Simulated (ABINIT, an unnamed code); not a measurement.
# Do two plane-wave codes agree on CsH (Pm-3m)?, part 2 of 2

Aim: repeat a many-body step on CsH (Pm-3m) in a second program.

ABINIT 10.8.3.22 (patched build) and the unnamed code; LDA and many-body steps on it, plane waves. Known limits of the many-body steps: not at the basis limit; no spin-orbit coupling; coarse k mesh.

So far. Step 3 (Screening, 4×4×4 mesh, 41 bands, screening to 114.3 eV): Local fields lower ε∞ by 12 %. On a Γ-centred mesh this coarse the value itself is usually too large, while a short band sum pulls it down. Step 4 (ABINIT, norm-conserving, Godby-Needs plasmon pole): The gap on the mesh goes from 2.30 eV to 4.26 eV, a correction of +1.96 eV.

### Step 6. ABINIT, norm-conserving, contour deformation

This step: G0W0 on LDA, plane waves, norm-conserving pseudopotentials.

run.abi reads:

```
acell 3*1.0 Angstrom
rprim 
  3.818408540000 0.000000000000 0.000000000000
  0.000000000000 3.818408540000 0.000000000000
  0.000000000000 0.000000000000 3.818408540000
ntypat 2
znucl 55 1
natom 2
typat 1 2
xred 
  0.000000000000 0.000000000000 0.000000000000
  0.500000000000 0.500000000000 0.500000000000
pp_dirpath "pseudos"
pseudos "Cs.upf, H.upf"
ecut 31
ngkpt 4 4 4
nshiftk 1
shiftk 0 0 0
kptopt 1
chksymbreak 0
istwfk *1
occopt 1
irdwfk 1
optdriver 4
nband 41
gwcalctyp 2
ecutsigx 31
symsigma 1
nkptgw 3
kptgw 
  0.5000000000 0.5000000000 0.5000000000
  0.5000000000 0.0000000000 0.0000000000
  0.0000000000 0.0000000000 0.0000000000
bdgw 
  2 8
  3 7
  2 7
ecuteps 4.2
irdscr 1
indata_prefix "in"
outdata_prefix "out"
tmpdata_prefix "tmp"
```

Started as:

```bash
> abinit run.abi > log
```

Numbers of over 12 decimals in the logs are rounded to 6 here.

What it wrote:

```text
.Version 10.8.3.22 of ABINIT. v10.8.2 released Aug 2026.

 Symmetries : space group Pm -3 m (#221); Bravais cP (primitive cubic)
[... echo of the input left out ...]
== DATASET  1 ==================================================================
-   mpi_nproc: 1, omp_nthreads: -1 (-1 if OMP is not activated)

--- !DatasetInfo
iteration_state: {dtset: 1, }
dimensions: {natom: 2, nkpt: 10, mband: 41, nsppol: 1, nspinor: 1, nspden: 1, mpw: 3136, }
cutoff_energies: {ecut:  31.0, pawecutdg:  -1.0, }
electrons: {nelect:   1.00000000E+01, charge:   0.00000000E+00, occopt:   1.00000000E+00, tsmear:   1.00000000E-02, }

 SIGMA: Calculation of the GW corrections

 Based on a program developped by R.W. Godby, V. Olevano, G. Onida, and L. Reining.
 Incorporated in ABINIT by V. Olevano, G.-M. Rignanese, and M. Torrent.
.Using double precision arithmetic ; gwpc =  8

[... cell and pseudopotentials left out ...]
--------------------------------------------------------------------------------

 ==== K-mesh for the wavefunctions ====
 Number of points in the irreducible wedge :    10
[... list of points left out ...]
 Together with 48 symmetry operations and time-reversal symmetry
 yields    64 points in the full Brillouin Zone.

 ==== Q-mesh for screening function ====
 Number of points in the irreducible wedge :    10
[... list of points left out ...]
 Together with 48 symmetry operations and time-reversal symmetry
 yields    64 points in the full Brillouin Zone.

 vcoul_init : cutoff-mode = AUXILIARY_FUNCTION
 q-points for optical limit:   1
     1)      0.000010    0.000020    0.000030
 setmesh: FFT mesh size selected  =    40x   40x   40
          total number of points  =        64000

 Number of electrons calculated from density =   10.0000; Expected =   10.0000
[...]
number of plane-waves for wavefunctions          3071
 number of bands                                    41
 number of q-points in IBZ                          10
 number of frequencies                              24
 number of real frequencies                         16
 number of imag frequencies                          8

 matrix elements of self-energy operator (all in [eV])

 Perturbative Calculation

--- !SelfEnergy_ee
iteration_state: {dtset: 1, }
kpoint     : [   0.500,    0.500,    0.500, ]
spin       : 1
KS_gap     :    2.488
QP_gap     :    4.253
Delta_QP_KS:    1.765
data: !SigmaeeData |
     Band     E0 <VxcDFT>   SigX SigC(E0)      Z dSigC/dE  Sig(E)    E-E0       E
        2  -6.265 -12.525 -17.202   2.869   0.725  -0.380 -13.835  -1.310  -7.575
        2   0.000   0.000   0.000   0.023   0.000   0.000   0.017   0.017   0.017
        3  -6.265 -12.525 -17.202   2.869   0.725  -0.380 -13.835  -1.310  -7.575
[...]
--- !SelfEnergy_ee
iteration_state: {dtset: 1, }
kpoint     : [   0.500,    0.000,    0.000, ]
spin       : 1
KS_gap     :    2.559
QP_gap     :    4.397
Delta_QP_KS:    1.838
data: !SigmaeeData |
     Band     E0 <VxcDFT>   SigX SigC(E0)      Z dSigC/dE  Sig(E)    E-E0       E
[...]
--- !SelfEnergy_ee
iteration_state: {dtset: 1, }
kpoint     : [   0.000,    0.000,    0.000, ]
spin       : 1
KS_gap     :    5.220
QP_gap     :    7.079
Delta_QP_KS:    1.858
data: !SigmaeeData |
     Band     E0 <VxcDFT>   SigX SigC(E0)      Z dSigC/dE  Sig(E)    E-E0       E
[...]
7   5.759  -8.498  -3.789  -3.276   0.782  -0.278  -7.377   1.120   6.879
        7   0.000   0.000   0.000   0.001   0.000   0.000   0.001   0.001   0.001

== END DATASET(S) ==============================================================
================================================================================

 -outvars: echo values of variables after computation  --------
           etotal      0.0000000000E+00
            nband          41
             nkpt          10
          spgroup         221
 [... the other variables as echoed above ...]

 Calculation completed.
```

This step gave:

```
G0W0 gap on the points computed              : 4.097 eV
starting gap on the mesh                     : 2.297 eV
k of the valence top                         : 0.5, 0.5, 0.5
k of the conduction bottom                   : 0.5, 0, 0
Z at the valence top                         : 0.726
Z at the conduction bottom                   : 0.796
least direct G0W0 gap on the computed points : 4.253 eV
```

Against G0W0 in ABINIT (4×4×4 mesh, 41 bands, screening to 114.3 eV, Godby-Needs plasmon pole), the gap moves by −0.164 eV.

### Step 7. The unnamed code, norm-conserving, Godby-Needs plasmon pole

This step: unnamed code; G0W0 on LDA, plane waves, norm-conserving pseudopotentials.

G0W0 replaces the xc potential by the self-energy, built once from these orbitals. Only a window of levels is corrected, while the sums run over the empty bands that the input names.

input.yaml reads:

```yaml
crystal:
  lattice:
    - [3.81840854, 0.0, 0.0]
    - [0.0, 3.81840854, 0.0]
    - [0.0, 0.0, 3.81840854]
  atoms:
    - { symbol: Cs, position: [0.0, 0.0, 0.0] }
    - { symbol: H, position: [0.5, 0.5, 0.5] }
kpoints:
  mp_grid: { grid: [4, 4, 4] }
hamiltonian:
  xc: lda
  pseudopotentials: { kind: nc, accuracy: standard }
scf:
  occupations: { method: fixed }
gw:
  n_empty_bands: 36
  ecut_chi: 114.29
  qp_bands: [v2, c2]
  qp_kpoints: [[0.5, 0.5, 0.5], [0.5, 0.0, 0.0], [0.0, 0.0, 0.0]]
  screening: { model: godby_needs }
  pair_densities: pseudo
  plasmon_pole_fit_frequency: 15.7374
basis:
  ecutwfc: 843.55
```

Started as:

```bash
> dft run input.yaml --threads 1 --pin off --max-ram 1382MiB --backend cpu --events-out ev --progress --plain --runs-dir out
```

What it wrote:

```text
Warning: basis.ecutwfc = 843.55 eV is below the records' recommended 1006.821291 eV, and the density's cutoff is lower with it unless basis.ecutrho_ratio is high enough to keep the records' density cutoff: compare with a run at a higher cutoff
Engine: dft, aarch64-unknown-linux-gnu
Pseudopotentials: kind: nc
Pseudopotential: Cs, nc, valence charge 9, recommended cutoff 653.07327 eV (normal), Cs.nc.paw (PseudoDojo's, or run here from an input of PseudoDojo's; its table is named by hamiltonian.pseudopotentials.accuracy)
Pseudopotential: H, nc, valence charge 1, recommended cutoff 1006.821291 eV (normal), H.nc.paw (PseudoDojo's, or run here from an input of PseudoDojo's; its table is named by hamiltonian.pseudopotentials.accuracy)
Functional definition: SPW92
  exchange = slater_x
  correlation = pw_c
Crystal: 2 atoms, lattice volume = 55.673 Å³
Basis set: ecut = 843.55 eV, 3071 PW (Γ)
Bands: 9, of which v1, the nominal top of the filled ones, is band 5 counted from 1 (4 counted from 0)
Symmetry: 48 space group operations
Space group: Pm-3m (ITA 221), of the structure as read, at distance tolerance 3.8e-5 Å
k-points: 10 of 64
Non-local potential: Cs, projectors of the file, l = 0: 2, l = 1: 2, l = 2: 2, l = 3: 2
Non-local potential: H, projectors of the file, l = 0: 2, l = 1: 1
Initial density: superposition of atomic densities (chi_scale 0.1, normalization cell, long waves kept (reshape's long-wave potential 0.00 eV rms))
Initial wavefunctions: pseudopotential atomic-orbital guess
Functional: x = slater, c = lda
SCF iter   1: F=—  HF=-654.270597 eV  |F-HF|=—  |Δ(HF+E_count)|=         —  Δρ=3.46e-2  dr2=1.18e0  ethr=3.10e-3  ⟨swp⟩=5.5  Hψ=607  notcnv=0  defer=18
preconditioner: auto → none  [insulator: Δε(μ)=3.741 eV  Ē_g=11.512 eV  n_scr=6 (ndim 8)  ℏωp=14.1 eV  f_vac=0.000  ε∞_Penn≈2.5]
SCF iter   2: F=—  HF=-653.818538 eV  |F-HF|=—  |Δ(HF+E_count)|=   4.52e-1  Δρ=4.94e-3  dr2=1.67e-2  ethr=3.10e-3  ⟨swp⟩=2.9  Hψ=232  notcnv=0  defer=16
SCF iter   3: F=—  HF=-653.818002 eV  |F-HF|=—  |Δ(HF+E_count)|=   5.36e-4  Δρ=2.61e-3  dr2=2.56e-3  ethr=1.67e-4  ⟨swp⟩=2.5  Hψ=215  notcnv=0  defer=19
SCF iter   4: F=—  HF=-653.818680 eV  |F-HF|=—  |Δ(HF+E_count)|=   6.78e-4  Δρ=4.00e-4  dr2=8.91e-5  ethr=2.56e-5  ⟨swp⟩=2.1  Hψ=114  notcnv=0  defer=19
SCF iter   5: F=—  HF=-653.818667 eV  |F-HF|=—  |Δ(HF+E_count)|=   1.27e-5  Δρ=7.48e-5  dr2=3.32e-6  ethr=8.91e-7  ⟨swp⟩=2.7  Hψ=152  notcnv=0  defer=19
SCF iter   6: F=—  HF=-653.818666 eV  |F-HF|=—  |Δ(HF+E_count)|=   1.14e-6  Δρ=1.21e-5  dr2=1.11e-7  ethr=3.32e-8  ⟨swp⟩=2.1  Hψ=139  notcnv=0  defer=19
SCF iter   7: F=-653.818666 eV  HF=-653.818666 eV  |F-HF|=2.67e-11  |Δ(HF+E_count)|=   3.61e-8  Δρ=9.68e-7  dr2=1.57e-10  ethr=1.00e-9  ⟨swp⟩=9.3  Hψ=833  notcnv=0
SCF 1 converged in 7 iterations: F = -653.818666 eV  dr2 = 1.57e-10
NSCF: frozen V_eff on 10 k-points
G₀W₀ screening: q 1/10
[... further progress lines ...]
SCF converged after 7 iterations
Free energy (F): -653.818666 eV
Harris-Foulkes:  -653.818666 eV  (|F-HF|=2.67e-11)
Internal energy: -653.818666 eV  (E = F + TS)
E sigma→0 (E₀):  -653.818666 eV
Fermi energy:    4.253365 eV
--- Per-component energies (eV) ---
  E_band       = -53.608594
  E_kinetic    = 153.711688
  E_local      = -312.559062  (includes V_loc(G=0)·N_el)
  E_nonlocal   = 89.864395
  E_hartree    = 76.878973
  E_xc         = -195.806542
  E_vxc        = -138.383542  (∫ρ·V_xc dr)
  E_ewald      = -465.908117
  E_smearing   = -0.000000  (= −TS)
  E_closure    = 0.000000  (closes the sum)
  Σ components = -653.818666   (vs F -653.818666, Δ=0.00e0)
--- Band table (eV; the first three rows and the last of 10) ---
  k-point 0: bands = ["-17.6736", "-3.6664", "-3.6664", "-3.6664", "2.1378", "7.3548", "7.3548", "11.2245", "13.6288"]
  k-point 1: bands = ["-17.5962", "-4.5302", "-3.5876", "-3.5876", "2.9703", "7.7001", "7.7789", "10.8535", "11.2015"]
  k-point 2: bands = ["-17.5160", "-5.2256", "-3.5060", "-3.5060", "3.9909", "6.5467", "8.1545", "10.1672", "10.1672"]
  k-point 9: bands = ["-17.2228", "-4.6688", "-4.6688", "-4.6688", "4.2534", "6.7375", "6.7375", "6.7375", "15.0037"]
--- G₀W₀: ω_p = 15.7374 eV, 64 q-points, 36 empty bands' worth ---
  eigenvalues of the whole cell's RPA ε∞ on this k-mesh (on a slab, of 1 + 4πα/V) = 3.8377, 3.8377, 3.8377; static W/v taken at q = 0 is 0.260570
  GN-PPA: 312078/1514607 pairs with Re ω̃² < 0 across q-mesh
  bands read: the sum over 41 bands ends inside a degenerate multiplet in 4 slots, whose members it reads at an even weight; the widest, k=0: bands 41 to 43 (counted from 1) at 1/3 each
    ik  band        ε_KS         Σx   Σc(E_QP)       V_xc       Z   E_QP_lin       E_QP  E_QP is
     0     4     -3.6664   -17.6052     3.1641   -13.1279  0.7817    -5.0023    -4.9795  root
     0     5      2.1378   -12.3551     2.5834    -8.7108  0.7626     1.0670     1.0769  root
     0     6      7.3548    -3.7896    -3.5726    -8.4982  0.8191     8.5032     8.4908  root
     0     7      7.3548    -3.7896    -3.5726    -8.4982  0.8191     8.5032     8.4908  root
     2     4     -3.5060   -17.7024     3.1279   -13.2676  0.7820    -4.8332    -4.8130  root
     2     5      3.9909   -13.3158     2.2692   -10.0297  0.7720     2.9654     2.9739  root
     2     6      6.5467    -3.4266    -3.3591    -7.7424  0.8256     7.5113     7.5034  root
     2     7      8.1545    -4.0686    -3.6400    -8.9463  0.8157     9.4076     9.3922  root
     9     4     -4.6688   -17.2675     3.3767   -12.5252  0.7737    -6.0584    -6.0346  root
     9     5      4.2534   -12.8815     2.1473    -9.7600  0.7691     3.2707     3.2792  root
     9     6      6.7375    -3.6901    -3.2174    -7.8186  0.8237     7.6556     7.6487  root
     9     7      6.7375    -3.6901    -3.2174    -7.8186  0.8237     7.6556     7.6487  root
```

Wall time 7 s (1 thread); peak memory 0.31 GiB.

Numbers from this step:

| Quantity | Value |
| --- | --- |
| G0W0 gap on the points computed | 4.224 eV |
| starting gap on the mesh | 2.293 eV |
| Z at the valence top | 0.7691 |
| Z at the conduction bottom | 0.8256 |
| k of the valence top | -0.5, -0.5, -0.5 |
| k of the conduction bottom | 0, 0, -0.5 |
| gap by the linearised equation | 4.241 eV |

Against G0W0 in ABINIT (4×4×4 mesh, 41 bands, screening to 114.3 eV, Godby-Needs plasmon pole), the gap moves by −0.037 eV.

### Step 8. The unnamed code, PAW, contour deformation

This step: G0W0 on LDA, plane waves, PAW.

input.yaml, the sections that differ from step 7:

```yaml
hamiltonian:
  xc: lda
gw:
  n_empty_bands: 36
  ecut_chi: 114.29
  qp_bands: [v2, c2]
  qp_kpoints: [[0.5, 0.5, 0.5], [0.5, 0.0, 0.0], [0.0, 0.0, 0.0]]
  screening: { model: contour_deformation }
# crystal, kpoints, scf: as in step 7
# basis: removed
```

What it wrote:

```text
[...]
Crystal: 2 atoms, lattice volume = 55.673 Å³
Basis set: ecut = 420 eV, 1045 PW (Γ)
Bands: 9, of which v1, the nominal top of the filled ones, is band 5 counted from 1 (4 counted from 0)
Symmetry: 48 space group operations
[...]
k-points: 10 of 64
[...]
SCF iter   1: F=—  HF=-5520.921555 eV  |F-HF|=—  |Δ(HF+E_count)|=         —  Δρ=8.56e-3  dr2=4.92e-2  ethr=1.77e-3  ⟨swp⟩=4.1  Hψ=575  notcnv=0  defer=15
[...]
SCF iter   6: F=-5520.903904 eV  HF=-5520.903904 eV  |F-HF|=3.67e-10  |Δ(HF+E_count)|=   6.82e-8  Δρ=1.58e-6  dr2=1.20e-9  ethr=1.00e-9  ⟨swp⟩=4.7  Hψ=498  notcnv=0
SCF 1 converged in 6 iterations: F = -5520.903904 eV  dr2 = 1.20e-9
[...]
NSCF: frozen V_eff on 10 k-points
G₀W₀ screening: q 1/10
[... further progress lines ...]
SCF converged after 6 iterations
Free energy (F): -5520.903904 eV
[...]
Internal energy: -5520.903904 eV  (E = F + TS)
E sigma→0 (E₀):  -5520.903904 eV
Fermi energy:    4.217536 eV
[...]
--- Band table (eV; the first three rows and the last of 10) ---
[...]
--- G₀W₀: contour deformation, 6 samples at zero and on the imaginary axis and 2 off it, 64 q-points, 36 empty bands' worth ---
[...]
0     4     -3.6950   -21.6779     3.1511   -17.5574  0.7647    -4.6896    -4.6644  root
     0     5      2.1030   -12.9502     2.7805    -9.3816  0.7038     1.2856     1.3149  root
     0     6      7.3163    -4.6928    -3.6310    -9.5874  0.7961     8.6258     8.5798  root
     0     7      7.3163    -4.6928    -3.6310    -9.5874  0.7961     8.6258     8.5798  root
     2     4     -3.5343   -21.8855     3.1161   -17.8180  0.7668    -4.5106    -4.4858  root
     2     5      3.9571   -13.9826     2.3891   -10.7646  0.7374     3.1097     3.1282  root
     2     6      6.5117    -4.5898    -3.3908    -9.0758  0.8052     7.6353     7.6069  root
     2     7      8.1156    -5.1533    -3.7244   -10.2519  0.7910     9.5515     9.4898  root
     9     4     -4.6989   -20.8420     3.3798   -16.4078  0.7527    -5.7943    -5.7533  root
     9     5      4.2175   -12.9116     2.2632    -9.7960  0.7351     3.3462     3.3651  root
     9     6      6.6997    -4.2821    -3.2237    -8.5312  0.8039     7.7492     7.7251  root
     9     7      6.6997    -4.2821    -3.2237    -8.5312  0.8039     7.7492     7.7251  root
```

Wall time 3.9 s (1 thread); peak memory 0.27 GiB.

Numbers from this step:

```
G0W0 gap on the points computed : 4.242 eV
starting gap on the mesh        : 2.294 eV
Z at the valence top            : 0.7351
Z at the conduction bottom      : 0.8052
k of the valence top            : -0.5, -0.5, -0.5
k of the conduction bottom      : 0, 0, -0.5
gap by the linearised equation  : 4.289 eV
```

Against G0W0 in ABINIT (4×4×4 mesh, 41 bands, screening to 114.3 eV, contour deformation), the gap moves by +0.145 eV.

### Step 9. The unnamed code, norm-conserving, contour deformation

This step: G0W0 on LDA, plane waves, norm-conserving pseudopotentials.

input.yaml, as its differences from that of step 8:

```diff
@@ -12,2 +12,3 @@
   xc: lda
+  pseudopotentials: { kind: nc, accuracy: standard }
 scf:
@@ -20 +21,4 @@
   screening: { model: contour_deformation }
+  pair_densities: pseudo
+basis:
+  ecutwfc: 843.55
```

What it wrote:

```text
[...]
Crystal: 2 atoms, lattice volume = 55.673 Å³
Basis set: ecut = 843.55 eV, 3071 PW (Γ)
Bands: 9, of which v1, the nominal top of the filled ones, is band 5 counted from 1 (4 counted from 0)
Symmetry: 48 space group operations
[...]
k-points: 10 of 64
[...]
2     6      6.5467    -3.4266    -3.3798    -7.7424  0.8047     7.5024     7.4826  root
     2     7      8.1545    -4.0686    -3.7173    -8.9463  0.7886     9.3555     9.3150  root
     9     4     -4.6688   -17.2675     3.4053   -12.5252  0.7493    -6.0769    -6.0059  root
     9     5      4.2534   -12.8815     2.2649    -9.7600  0.7354     3.3778     3.3969  root
     9     6      6.7375    -3.6901    -3.2246    -7.8186  0.8028     7.6595     7.6414  root
     9     7      6.7375    -3.6901    -3.2246    -7.8186  0.8028     7.6595     7.6414  root
[key lines of the parts left out:]
SCF converged after 7 iterations
Free energy (F): -653.818666 eV
Fermi energy:    4.253365 eV
```

Wall time 6.6 s (1 thread); peak memory 0.27 GiB.

This step gave:

* G0W0 gap on the points computed: 4.086 eV
* starting gap on the mesh: 2.293 eV
* k of the valence top: -0.5, -0.5, -0.5
* k of the conduction bottom: 0, 0, -0.5
* gap by the linearised equation: 4.125 eV

Against G0W0 in ABINIT (4×4×4 mesh, 41 bands, screening to 114.3 eV, contour deformation), the gap moves by −0.011 eV.

### Step 10. The runs together

Times are wall times on the hardware named with each run, good to a factor of about two.

```csv
run,mesh,bands,screening cutoff (eV),DFT gap (eV),gap on the mesh (eV),direct (eV),ε∞ used,time
"ABINIT, norm-conserving, Godby-Needs plasmon pole",4×4×4,41,114.3,2.297,4.261,4.402,3.83,-
"ABINIT, norm-conserving, contour deformation",4×4×4,41,114.3,2.297,4.097,4.253,3.84,-
"unnamed code, norm-conserving, Godby-Needs plasmon pole",4×4×4,41,114.29,2.293,4.224,-,3.84,7 s
"unnamed code, PAW, contour deformation",4×4×4,41,114.29,2.294,4.242,-,3.84,3.9 s
"unnamed code, norm-conserving, contour deformation",4×4×4,41,114.29,2.293,4.086,-,3.84,6.6 s
```

### Step 11. Summary of results

- ABINIT, norm-conserving, Godby-Needs plasmon pole: 4.261 eV
- ABINIT, norm-conserving, contour deformation: 4.097 eV
- unnamed code, norm-conserving, Godby-Needs plasmon pole: 4.224 eV
- unnamed code, PAW, contour deformation: 4.242 eV
- unnamed code, norm-conserving, contour deformation: 4.086 eV
- known limits: not at the basis limit; no spin-orbit coupling; coarse k mesh

unnamed code, norm-conserving, Godby-Needs plasmon pole lies −0.037 eV from ABINIT, norm-conserving, Godby-Needs plasmon pole; the starts differ by −0.004 eV and the shifts by −0.033 eV. The unnamed code solves the quasiparticle equation for its root while ABINIT linearises it; linearised, the unnamed code gives 4.241 eV, −0.020 eV from ABINIT. The unnamed code, PAW, contour deformation lies +0.145 eV from ABINIT, norm-conserving, contour deformation; the starts differ by −0.003 eV and the shifts by +0.148 eV. The unnamed code solves the quasiparticle equation for its root while ABINIT linearises it; linearised, the unnamed code gives 4.289 eV, +0.192 eV from ABINIT. The unnamed code, norm-conserving, contour deformation lies −0.011 eV from ABINIT, norm-conserving, contour deformation; the starts differ by −0.004 eV and the shifts by −0.007 eV. The unnamed code solves the quasiparticle equation for its root while ABINIT linearises it; linearised, the unnamed code gives 4.125 eV, +0.028 eV from ABINIT. Rows with PAW differ in potentials and in the treatment of core-valence exchange; only pairs with norm-conserving files and the same frequency model test the programs themselves. The unnamed code builds its density on the GW mesh itself and its time holds the whole chain; ABINIT read a density from a denser mesh. Bands and cutoff are finite, so the gap is not at the basis limit. The miss can reach some tenths of an eV and take either sign; the mesh is an error of its own. In the G0W0 runs levels were corrected at 3 k points alone, so a gap called «on the mesh» is the least over those, and an edge elsewhere would be missed. The 4×4×4 mesh is coarse for this cell (its supercell is 15 Å along the shortest edge). The RPA ε∞ on it, from the LDA start, is 3.84; such meshes misread the long-range screening, most where the gap is narrow. The many-body steps are scalar-relativistic: spin-orbit coupling is not in them.

[Paths, hosts, dates, memory and timing lines, banners, echoed tables and standing remarks are left out of the program output.]

[Logs are printed without paths, hosts, clocks, repeated set-up lines and the standing remarks that a program may print on its own settings, such as how far it seeks lower states.]

[Runs of the session that timed out or met a known fault of the program may be left out.]

[Hosts, paths, dates, database ids (printed as entryN), source tags and the programs' standing remarks are cut or masked in the printed files.]

[G0W0 gaps are taken among the corrected bands and points alone; a level outside them can change the order at an edge.]

[Where the unnamed code stands beside ABINIT at settings called matched, ABINIT's density can come from a denser mesh and the files from another edition; pairs whose starting gaps differed by over 0.03 eV were left out, so agreement reads better than it is.]
